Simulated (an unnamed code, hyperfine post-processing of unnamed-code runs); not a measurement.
# MnCO3: muon sites and local fields, part 2 of 2

Aim: the sites at which an implanted muon comes to rest in MnCO3, and what a muon-spin experiment would see there. The muon is a hydrogen atom in the runs.

unnamed code; PBE+U Mn 4 eV.

So far. Step 2 (The host): The magnetic ions carry 4.28 μB in their spheres. Step 3 (Start at (0.216, 0.416, 0.965), cell charge +1): Nearest to the muon at the end: O 1.02 Å, O 1.57 Å, C 1.87 Å, C 2.10 Å, O 2.28 Å, O 2.46 Å. Contact field -0.002 T.

### Step 4. Start at (0.413, 0.740, -0.041), cell charge +1

Level of this step: DFT, PBE+U, plane-wave PAW, PAW set soft_2, collinear spin, scalar-relativistic (unnamed code).

The muon is put 0.71 Å from its nearest atom, a rough guess at a bonding site. The cell has one electron fewer, as for a bare positive muon.

The input, input.yaml:

```yaml
crystal:
  lattice:
    - [2.3865, -4.13353925, 0.0]
    - [0.0, 2.75569283, -5.214]
    - [7.1595, 4.13353925, 0.0]
  atoms:
    - { symbol: Mn, position: [0.25, 0.5, 0.25], spin: 4.3 }
    - { symbol: Mn, position: [0.75, 0.5, 0.75], spin: 4.3 }
    - { symbol: Mn, position: [0.0, 0.0, 0.0], spin: -4.3 }
    - { symbol: Mn, position: [0.5, 0.0, 0.5], spin: -4.3 }
    - { symbol: O, position: [0.24025, 0.75, 0.00975] }
    - { symbol: O, position: [0.74025, 0.75, 0.50975] }
    - { symbol: O, position: [0.1445, 0.75, 0.375] }
    - { symbol: O, position: [0.6445, 0.75, 0.875] }
    - { symbol: O, position: [0.74025, 0.75, 0.24025] }
    - { symbol: O, position: [0.24025, 0.75, 0.74025] }
    - { symbol: O, position: [0.25975, 0.25, 0.49025] }
    - { symbol: O, position: [0.75975, 0.25, 0.99025] }
    - { symbol: O, position: [0.3555, 0.25, 0.125] }
    - { symbol: O, position: [0.8555, 0.25, 0.625] }
    - { symbol: O, position: [0.75975, 0.25, 0.25975] }
    - { symbol: O, position: [0.25975, 0.25, 0.75975] }
    - { symbol: C, position: [0.875, 0.75, 0.375] }
    - { symbol: C, position: [0.375, 0.75, 0.875] }
    - { symbol: C, position: [0.625, 0.25, 0.125] }
    - { symbol: C, position: [0.125, 0.25, 0.625] }
    - { symbol: H, position: [0.41306, 0.74041, -0.04087] }
magnetization:
  spin_polarized: true
total_charge: 1
kpoints:
  mp_grid: { grid: [3, 3, 2] }
scf:
  lower_state_search: "off"
  occupations: { method: fermi_dirac, width: 0.05 }
hamiltonian:
  xc: pbe
  hubbard: [{ species: Mn, l: d, u_eff: 4 }]
output:
  efg:
    contact_densities: true
    quadrupole_moments_barn: { Mn: 0.33, O: -0.02558 }
  forces: true
# [... lines on directions and stored grids left out ...]
relax:
  f_tol: 0.03
  max_steps: 35
```

Launch:

```sh
> dft run input.yaml --threads 4 --pin off --max-ram 8192MiB --backend cpu --events-out ev --progress --plain --runs-dir out
```

Numbers of over 12 decimals in the logs are rounded to 6 here.

Log:

```text
[...]
Crystal: 21 atoms, lattice volume = 205.738 Å³
Basis set: ecut = 420 eV, 3993 PW (Γ), exchange–correlation on 64×80×120 points (8 copies of the dense FFT grid, shifted against one another)
Bands: 104, of which v1, the nominal top of the filled ones, is band 74 counted from 1 (73 counted from 0)
Symmetry: 1 space group operations
[...]
k-points: 10 of 18 (time reversal used)
[...]
Starting moments: Σ|m| = 17.2 μB on 4 of 21 sites
[...]
SCF iter   1: F=—  HF=-23460.053406 eV  |F-HF|=—  |Δ(HF+E_count)|=         —  Δρ=3.16e-1 (↑3.15e-1 ↓3.16e-1)  dr2=7.54e2  dr2_m=3.41e1  M=0.026 μB ∫|m|=5.558 μB  β_m=0.30  ethr=3.10e-3  ⟨swp⟩=6.0  Hψ=8411  notcnv=0  defer=46
[...]
- { symbol: Mn, position: [0.494239, -0.021258, 0.491583] }
    - { symbol: O, position: [0.272813, 0.776178, 0.000552007] }
    - { symbol: O, position: [0.721171, 0.724769, 0.497060] }
    - { symbol: O, position: [0.134678, 0.749621, 0.352398] }
    - { symbol: O, position: [0.667832, 0.759003, 0.863491] }
    - { symbol: O, position: [0.723504, 0.755098, 0.222336] }
    - { symbol: O, position: [0.238969, 0.728822, 0.739893] }
    - { symbol: O, position: [0.246893, 0.208325, 0.497030] }
    - { symbol: O, position: [0.760329, 0.260670, 0.987815] }
    - { symbol: O, position: [0.358868, 0.272232, 0.117841] }
    - { symbol: O, position: [0.850732, 0.232968, 0.621771] }
    - { symbol: O, position: [0.751197, 0.255943, 0.259406] }
    - { symbol: O, position: [0.258324, 0.241263, 0.759879] }
    - { symbol: C, position: [0.861077, 0.743255, 0.358054] }
    - { symbol: C, position: [0.401324, 0.752475, 0.859294] }
    - { symbol: C, position: [0.625857, 0.265656, 0.121839] }
    - { symbol: C, position: [0.116779, 0.226364, 0.627621] }
    - { symbol: H, position: [0.441843, 0.839942, 0.069734] }
[key lines of the parts left out:]
SCF converged after 6 iterations
Magnetization: 0.0000 μB (74.0000 up, 74.0000 down)
Free energy (F): -23428.599510 eV
Fermi energy:    9.198008 eV
```

Run time: 3.5 min. Hardware: 4 threads of Arm Neoverse V1, shared host; peak memory 1.1 GiB.

Relaxation path:

```
step  energy less that of the first step (eV)  largest force component (eV/Å)
   1                                   0.0000                         51.7821
   2                                  -8.4838                         13.1938
   3                                 -10.2811                          7.3057
   4                                 -11.4732                          3.1670
   5                                 -11.9227                          2.5927
   6                                 -12.3679                          2.0708
   7                                 -12.6746                          1.3190
   8                                 -12.8717                          1.0870
   9                                 -12.9055                          0.7289
  10                                 -12.9189                          0.1852
  11                                 -12.9263                          0.1571
  12                                 -12.9276                          0.1189
  13                                 -12.9287                          0.0470
  14                                 -12.9288                          0.0364
  15                                 -12.9290                          0.0203
```

The atoms that moved most (Å):

| atom | dx | dy | dz | length |
| --- | --- | --- | --- | --- |
| H21 | 0.861 | 0.612 | -0.519 | 1.177 |
| Mn1 | 0.147 | 0.087 | 0.233 | 0.289 |
| O11 | 0.018 | -0.034 | 0.217 | 0.221 |
| O6 | -0.136 | -0.043 | 0.132 | 0.194 |
| O7 | -0.185 | -0.054 | 0.002 | 0.193 |
| C18 | -0.050 | -0.167 | -0.013 | 0.175 |
| O9 | -0.168 | 0.009 | -0.027 | 0.171 |
| O5 | 0.012 | -0.100 | -0.136 | 0.170 |

Final coordinates:

```xyz
21
Lattice="2.3865 -4.1335 0.0000 0.0000 2.7557 -5.2140 7.1595 4.1335 0.0000" Properties=species:S:1:pos:R:3 pbc="T T T"
Mn    2.5340    1.4651   -2.3739
Mn    7.0587    1.3002   -2.5356
Mn    0.0040    0.0081   -0.1433
Mn    4.6990   -0.0696    0.1108
O     0.6550    1.0135   -4.0470
O     5.2798    1.0709   -3.7789
O     2.8444    2.9657   -3.9085
O     7.7759    2.9003   -3.9574
O     3.3185    0.0092   -3.9371
O     5.8676    4.0790   -3.8001
O     4.1477    1.6080   -1.0862
O     8.8868    1.6586   -1.3591
O     1.7001   -0.2461   -1.4194
O     6.4818   -0.3044   -1.2147
O     3.6499   -1.3275   -1.3345
O     6.0568    2.7380   -1.2579
C     4.6184   -0.0311   -3.8753
C     7.1099    3.9666   -3.9234
C     2.3659   -1.3513   -1.3851
C     4.7721    2.7354   -1.1803
H     1.5537    0.7765   -4.3795
```

Nearest to the muon at the end: O 0.99 Å, C 1.92 Å, O 1.97 Å, O 2.26 Å, O 2.26 Å, Mn 2.34 Å. Contact field -0.043 T.

Local field by direction of the up moments, on the Cartesian axes of the input's lattice (dipolar tensor of the spin density, contact field, Lorentz field 0.000 T):

| moments along | dipolar field (T) | \|B\| (T) | precession (MHz) |
| --- | --- | --- | --- |
| x | -0.049, 0.554, 0.374 | 0.675 | 91.4 |
| y | 0.554, -0.721, 0.169 | 0.959 | 129.9 |
| z | 0.374, 0.169, 0.769 | 0.834 | 113.1 |

The relaxation ends 616 meV an atom lower, with a largest force component of 0.020 eV/Å.

### Step 5. The sites together

```
start  cell charge  energy above the lowest of this charge (eV)  nearest atoms (Å)  contact field (T)  precession, moments along x, y, z (MHz)
    1           +1                                         0.00     O 1.02, O 1.57             -0.002                       98.7, 141.5, 134.7
    2           +1                                         0.10     O 0.99, C 1.92             -0.043                       91.4, 129.9, 113.1
```

### Step 6. Summary of results

| Property | Result |
| --- | --- |
| lowest site found | O 1.02, O 1.57 Å; precession 98.7, 141.5, 134.7 MHz for moments along x, y, z |

The positive muon binds to one O at 1.02 Å. With the assumed pattern its spin would precess in zero field at 99, 141 or 135 MHz for moments along x, y or z. The field hangs on the pattern, which need not be the crystal's real order. Only a few starting points were tried, so a lower site may exist. The muon is held at rest: its zero-point motion, several tenths of an eV, can reorder sites and changes contact couplings. A charged cell sits in a uniform background, and the muon's images lie only 4.8 Å apart, which can shift site energies by tenths of an eV.

[Logs are printed without paths, hosts, clocks, repeated set-up lines and the standing remarks that a program may print on its own settings, such as how far it seeks lower states.]

[Hosts, paths, dates, database ids (printed as entryN), source tags and the programs' standing remarks are cut or masked in the printed files.]
